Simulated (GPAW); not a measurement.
# TiO2 (model structure): what the settings do to the optical spectrum

Settings are changed, step by step, from a base run on TiO2 (model structure). The structure is a model built here, which may or may not match a known phase. The cell given below was relaxed beforehand with the unnamed code.

Calculated with GPAW 26.7.0; DFT, PBE, plane-wave PAW (GPAW data sets), scalar-relativistic, RPA, optical limit.

**1. The structure**

The cell holds 3 atoms: 1 Ti and 2 O. Cell: a = 2.989 Å, b = 2.989 Å, c = 18.848 Å, α = 90.0°, β = 90.0°, γ = 120.0°. All S replaced by O in a single layer of TiS2. Vacuum lies along c.

**2. Ground state**

The self-consistent density comes first; it also tells whether there is a gap, which decides the occupations and the need for a Drude term.

This step: DFT, PBE, plane-wave PAW (GPAW data sets), scalar-relativistic, ground state (GPAW 26.7.0).

Contents of gs.py:

```python
from ase import Atoms
from ase.dft.bandgap import bandgap
from gpaw import GPAW, PW, FermiDirac

atoms = Atoms(['Ti', 'O', 'O'],
              cell=[[2.98919468, 0.00000000, 0.00000000],
                    [-1.49459734, 2.58871853, 0.00000000],
                    [0.00000000, 0.00000000, 18.84750000]],
              scaled_positions=[[1.00000000, 1.00000000, 0.50000000],
                                [0.33333333, 0.66666667, 0.44879672],
                                [0.66666667, 0.33333333, 0.55120328]],
              pbc=[True, True, False])
atoms.calc = GPAW(mode=PW(500), xc='PBE', kpts={'size': (9, 9, 1), 'gamma': True},
                  occupations=FermiDirac(0.05), maxiter=150, txt='gs.txt')
print('energy (eV)', atoms.get_potential_energy())
print('Fermi level (eV)', atoms.calc.get_fermi_level())
print('valence electrons', atoms.calc.get_number_of_electrons())
print('gap (eV)', bandgap(atoms.calc, output=None)[0])
print('direct gap (eV)', bandgap(atoms.calc, direct=True, output=None)[0])
atoms.calc.write('gs.gpw')
```

The run is started by

```bash
$ OMP_NUM_THREADS=1 python gs.py
```

Numbers of over 12 decimals in the logs are rounded to 6 here.

The log of the run:

```text
__  _  _
 | _ |_)|_||  |
 |__||  | ||/\| - 26.7.0

Versions:
  Python: 3.12.14
  ASE:    3.29.0
  Numpy:  2.5.5
  Scipy:  1.18.1
  Libxc:  7.0.0

Input parameters:
  mode=PW(ecut=500.0),
  kpts=MonkhorstPack(size=(9, 9, 1), gamma=True),
  maxiter=150,
  occupations=Occupations(name='fermi-dirac', width=0.05, fixmagmom=False),
  xc=XC(name='PBE')

Diagonalizing LCAO Hamiltonian
Converting LCAO to pw mode

           OTi
[...]
|         17 |         1.921 |     0.000 |
|         18 |         2.410 |     0.000 |

Gap: 2.764 eV
Transition (v -> c):
  (s=0, k=4, n=11, [0.33, -0.11, 0.00]) -> (s=0, k=0, n=12, [0.00, 0.00, 0.00])
Direct/indirect transitions are different
Direct gap: 2.908 eV
Transition at: (s=0, k=0, n=11, [0.00, 0.00, 0.00])
vacuum-level: 2.845  # V

--- standard output ---
energy (eV) -24.907828
Fermi level (eV) -4.381366
valence electrons 24.0
gap (eV) 2.763621
direct gap (eV) 2.907639
[key lines of the parts left out:]
Converged in 14 steps
Free energy:     -24.907828
dipole moment: (-4.814138, -8.338332, 0.000005)  # |e|*Ang
```

Elapsed: 18 s, on 1 thread of Arm Neoverse V1, shared host; peak memory 0.18 GiB.

Read-outs, printed or worked out from the files:

| Item | Value |
| --- | --- |
| energy | -24.91 eV |
| Fermi energy | -4.381 eV |
| gap on the k-mesh | 2.764 eV |
| direct gap on the mesh | 2.908 eV |
| electrons | 24 |

There is a gap, 2.76 eV on this mesh (points off the mesh can give less), so no carriers' term is needed.

**3. Bands for the response**

The response needs many more empty bands than the density does.

This step: DFT, PBE, plane-wave PAW (GPAW data sets), scalar-relativistic, bands at fixed density (GPAW 26.7.0).

Contents of nscf.py:

```python
from ase.dft.bandgap import bandgap
from gpaw import GPAW, FermiDirac

calc = GPAW('gs.gpw').fixed_density(kpts={'size': (24, 24, 1), 'gamma': True}, nbands=37, convergence={'bands': 31},
                                    occupations=FermiDirac(0.001), txt='nscf.txt')
print('gap (eV)', bandgap(calc, output=None)[0])
print('direct gap (eV)', bandgap(calc, direct=True, output=None)[0])
calc.write('full.gpw', mode='all')
```

The run is started by

```bash
$ OMP_NUM_THREADS=1 python nscf.py
```

The log of the run:

```text
Diagonalizing LCAO Hamiltonian
Converting LCAO to pw mode
convergence criteria:
- Maximum integral of absolute [eigenst]ate change: 4e-08 eV^2 / valence electron
maximum number of iterations: 150

SCF iterations
|iter     |      energy | eigst |  dens |
|iter:   1||             | +2.87 |       |
|iter:   2||             | +1.47 |       |
|iter:   3||             | +0.20 |       |
[...]
|iter:  10||             | -6.43 |       |
|iter:  11||             | -7.29 |       |
|iter:  12||             | -7.86c|       |
SCF steps: 12
  __  _  _
 | _ |_)|_||  |
 |__||  | ||/\| - 26.7.0

Versions:
  Python: 3.12.14
  ASE:    3.29.0
  Numpy:  2.5.5
  Scipy:  1.18.1
  Libxc:  7.0.0

Input parameters:
  mode=PW(ecut=500.0),
  convergence={'bands': 31},
  gpts=array([16, 16, 98]),
  kpts=MonkhorstPack(size=(24, 24, 1), gamma=True),
  maxiter=150,
  nbands=37,
  occupations=Occupations(name='fermi-dirac', width=0.001, fixmagmom=False),
  parallel={},
  xc=XC(name='PBE')

--- standard output ---
gap (eV) 2.718179
direct gap (eV) 2.907639
```

It took 2.1 min on 1 thread; peak memory 0.36 GiB.

Numbers from this step:

```
gap on the k-mesh : 2.718 eV
```

**4. Dielectric function, RPA**

Transitions between filled and empty bands, summed over the zone, give the optical response, so mesh, band count and broadening shape it.

The induced potential is part of this response.

This step: DFT, PBE, plane-wave PAW (GPAW data sets), scalar-relativistic, RPA, optical limit (GPAW 26.7.0).

Contents of df.py:

```python
from gpaw.response.df import DielectricFunction

df = DielectricFunction('full.gpw', frequencies={'type': 'nonlinear', 'domega0': 0.03, 'omega2': 8},
                        ecut=50,
                        eta=0.05,
                        nbands=31,
                        truncation='2D',
                        txt='df.txt')
for direction in ['x', 'z']:
    df.get_polarizability(xc='RPA', direction=direction, filename=f'df_{direction}.csv')
```

The run is started by

```bash
$ OMP_NUM_THREADS=1 python df.py
```

The log of the run:

```text
Using integrator: PointIntegrator
NonLinearFrequencyDescriptor(from 0.000 to 78.754 eV, 518 points)
Nonperiodic BCs:  [False False  True]
Using integrator: PointIntegrator
NonLinearFrequencyDescriptor(from 0.000 to 78.754 eV, 518 points)
Nonperiodic BCs:  [False False  True]

Calculating chi0 body with:
    Ground state adapter containing:
    Number of spins: 1
    Number of kpoints: 576
    Number of irreducible kpoints: 61
    Number of completely occupied states: 12
    Number of partially occupied states: 12

    Linear response parametrization:
    q_c: [0.0, 0.0, 0.0]
[...]
Calculating chi0 optical extensions with:
    Ground state adapter containing:
    Number of spins: 1
    Number of kpoints: 576
    Number of irreducible kpoints: 61
    Number of completely occupied states: 12
    Number of partially occupied states: 12

    Linear response parametrization:
    Number of frequency points: 518
    Planewave cutoff: 50.0
    Number of bands: 31
    Number of planewaves: 123
    Broadening (eta): 0.05
Integrating chi0 head and wings.

Symmetries of q_c:
    Direct symmetries (Uq -> q): 12
    Indirect symmetries (TUq -> q): 0
In total 12 allowed symmetries.

61 groups of equivalent kpoints. 89.409722% reduction.

Integral kind: spectral function wings
```

It took 27 s on 1 thread; peak memory 0.63 GiB.

This step gave:

| Item | Value |
| --- | --- |
| static polarisability along x | 1.936 Å |

The absorbance of the free sheet, E ∥ x has structure finer than the step of the table below, so its rows give means over 0.25 eV, whole bins alone (the curve runs from 0 to 11.6 eV). Peaks (eV: height): 3.679: 6.05, 4.425: 10.7, 5.515: 8.87, 6.073: 13.5, 7.153: 15.6, 8.026: 13.2, 9.752: 7.04.

Sum at mesh points, not converged in k; values under the direct gap are tails of Lorentzian lines. The absorbance of the free sheet, E ∥ x by photon energy; means over each step:

photon energy (eV), absorbance of the free sheet, E ∥ x (%) and a bar:
```
     0.50        0.0 
     0.75        0.0 
     1.00        0.0 
     1.25        0.0 
     1.50        0.0 
     1.75        0.0 
     2.00        0.0 
     2.25        0.1 
     2.50        0.1 
     2.75        0.4 #
     3.00        2.0 ####
     3.25        3.5 #######
     3.50        4.1 #########
     3.75        5.2 ###########
     4.00        4.1 #########
     4.25        7.4 ###############
     4.50        9.7 ####################
     4.75        6.7 ##############
     5.00        7.0 ###############
     5.25        6.0 #############
     5.50        8.0 #################
     5.75        5.7 ############
     6.00       10.7 ######################
     6.25       11.5 ########################
     6.50       12.0 #########################
     6.75       12.3 ##########################
     7.00       14.3 ##############################
     7.25       14.3 ##############################
     7.50        9.7 ####################
     7.75        8.7 ##################
     8.00       11.6 ########################
     8.25        5.7 ############
     8.50        4.5 #########
     8.75        5.3 ###########
     9.00        3.9 ########
     9.25        3.4 #######
     9.50        3.5 #######
     9.75        5.8 ############
    10.00        3.3 #######
    10.25        2.2 #####
    10.50        1.5 ###
    10.75        1.1 ##
    11.00        1.1 ##
    11.25        0.8 ##
    11.50        1.1 ##
```

**5. Fewer bands**

Transitions reach only as high as the empty bands summed, and the bands left out also lower the static response.

Changes to df.py since step 4:

```diff
@@ -5,6 +5,6 @@
                         eta=0.05,
-                        nbands=31,
+                        nbands=18,
                         truncation='2D',
                         txt='df.txt')
-for direction in ['x', 'z']:
+for direction in ['x']:
     df.get_polarizability(xc='RPA', direction=direction, filename=f'df_{direction}.csv')
```

The run is started by

```bash
$ OMP_NUM_THREADS=1 python df.py
```

The log of the run:

```text
Using integrator: PointIntegrator
NonLinearFrequencyDescriptor(from 0.000 to 70.275 eV, 506 points)
Nonperiodic BCs:  [False False  True]
Using integrator: PointIntegrator
NonLinearFrequencyDescriptor(from 0.000 to 70.275 eV, 506 points)
Nonperiodic BCs:  [False False  True]

Calculating chi0 body with:
    Ground state adapter containing:
    Number of spins: 1
    Number of kpoints: 576
    Number of irreducible kpoints: 61
    Number of completely occupied states: 12
    Number of partially occupied states: 12

    Linear response parametrization:
    q_c: [0.0, 0.0, 0.0]
[...]
Calculating chi0 optical extensions with:
    Ground state adapter containing:
    Number of spins: 1
    Number of kpoints: 576
    Number of irreducible kpoints: 61
    Number of completely occupied states: 12
    Number of partially occupied states: 12

    Linear response parametrization:
    Number of frequency points: 506
    Planewave cutoff: 50.0
    Number of bands: 18
    Number of planewaves: 123
    Broadening (eta): 0.05
Integrating chi0 head and wings.

Symmetries of q_c:
    Direct symmetries (Uq -> q): 12
    Indirect symmetries (TUq -> q): 0
In total 12 allowed symmetries.

61 groups of equivalent kpoints. 89.409722% reduction.

Integral kind: spectral function wings
```

Elapsed: 15 s, on 1 thread; peak memory 0.61 GiB.

This step gave:

* static polarisability along x: 1.806 Å

The runs together. Absorbance of the free sheet against photon energy; read off at these points:

| photon energy (eV) | base run (%) | fewer bands (%) |
| --- | --- | --- |
| 0.50 | 0.00125 | 0.00124 |
| 1.00 | 0.00548 | 0.00547 |
| 1.50 | 0.0147 | 0.0147 |
| 2.00 | 0.0356 | 0.0357 |
| 2.50 | 0.104 | 0.105 |
| 3.00 | 2.31 | 2.32 |
| 3.50 | 3.49 | 3.51 |
| 4.00 | 3.54 | 3.57 |
| 4.42 | 10.6 | 10.7 |
| 4.50 | 9.85 | 9.89 |
| 5.00 | 7.48 | 7.51 |
| 5.50 | 8.70 | 8.69 |
| 6.00 | 11.8 | 11.8 |
| 6.07 | 13.5 | 13.5 |
| 6.50 | 11.8 | - |
| 7.00 | 14.8 | - |
| 7.15 | 15.6 | - |
| 7.50 | 9.42 | - |
| 8.00 | 13.1 | - |
| 8.50 | 4.37 | - |
| 9.00 | 3.76 | - |
| 9.50 | 3.32 | - |
| 10.00 | 3.31 | - |
| 10.50 | 1.46 | - |
| 11.00 | 1.10 | - |
| 11.50 | 1.21 | - |

The static polarisability goes from 1.94 to 1.81 Å, at about the same cost with the bands' step included (this step alone took 15 s, against 27 s). The two runs hold different numbers of directions, so their times don't compare closely.

**6. Local-field cutoff, 100 eV**

The size of the dielectric matrix is changed.

Contents of df.py:

```python
from gpaw.response.df import DielectricFunction

df = DielectricFunction('full.gpw', frequencies={'type': 'nonlinear', 'domega0': 0.03, 'omega2': 8},
                        ecut=100,
                        eta=0.05,
                        nbands=31,
                        truncation='2D',
                        txt='df.txt')
for direction in ['z']:
    df.get_polarizability(xc='RPA', direction=direction, filename=f'df_{direction}.csv')
```

The run is started by

```bash
$ OMP_NUM_THREADS=1 python df.py
```

The log of the run:

```text
Using integrator: PointIntegrator
NonLinearFrequencyDescriptor(from 0.000 to 78.754 eV, 518 points)
Nonperiodic BCs:  [False False  True]
Using integrator: PointIntegrator
NonLinearFrequencyDescriptor(from 0.000 to 78.754 eV, 518 points)
Nonperiodic BCs:  [False False  True]

Calculating chi0 body with:
    Ground state adapter containing:
    Number of spins: 1
    Number of kpoints: 576
    Number of irreducible kpoints: 61
    Number of completely occupied states: 12
    Number of partially occupied states: 12

    Linear response parametrization:
    q_c: [0.0, 0.0, 0.0]
[...]
Calculating chi0 optical extensions with:
    Ground state adapter containing:
    Number of spins: 1
    Number of kpoints: 576
    Number of irreducible kpoints: 61
    Number of completely occupied states: 12
    Number of partially occupied states: 12

    Linear response parametrization:
    Number of frequency points: 518
    Planewave cutoff: 100.0
    Number of bands: 31
    Number of planewaves: 349
    Broadening (eta): 0.05
Integrating chi0 head and wings.

Symmetries of q_c:
    Direct symmetries (Uq -> q): 12
    Indirect symmetries (TUq -> q): 0
In total 12 allowed symmetries.

61 groups of equivalent kpoints. 89.409722% reduction.

Integral kind: spectral function wings
```

The job ended after 86 s (1 thread; peak memory 3.1 GiB).

The Im polarisability per area has structure finer than the step of the table below, so its rows give means over 0.5 eV, whole bins alone (the curve runs from 0 to 11.6 eV). Peaks (eV: height): base run 8.21: 0.0771, 9.48: 0.0731; local-field cutoff, 100 eV 8.15: 0.0803, 9.48: 0.0726.

The runs together. Im polarisability per area against photon energy; means over each step:

```csv
photon energy (eV),base run (Å),"local-field cutoff, 100 eV (Å)"
0.5,3.8e-5,3.8e-5
1.0,7.8e-5,7.8e-5
1.5,1.2e-4,1.2e-4
2.0,1.7e-4,1.7e-4
2.5,2.3e-4,2.3e-4
3.0,4.6e-4,4.2e-4
3.5,0.00169,0.00158
4.0,0.00215,0.00218
4.5,0.00432,0.00386
5.0,0.00657,0.00593
5.5,0.00987,0.00892
6.0,0.0102,0.0109
6.5,0.0112,0.0117
7.0,0.0114,0.0116
7.5,0.00645,0.00628
8.0,0.0476,0.0472
8.5,0.0489,0.0504
9.0,0.0419,0.0437
9.5,0.0595,0.0591
10.0,0.0319,0.0318
10.5,0.0371,0.0364
11.0,0.0449,0.0450
```

[end of part 1 of 2]

[Machine, clock and banner lines and Python warnings are left out of the logs.]

[Logs are printed without paths, hosts, clocks, repeated set-up lines and the standing remarks that a program may print on its own settings, such as how far it seeks lower states.]

[Hosts, paths, dates, database ids (printed as entryN), source tags and the programs' standing remarks are cut or masked in the printed files.]
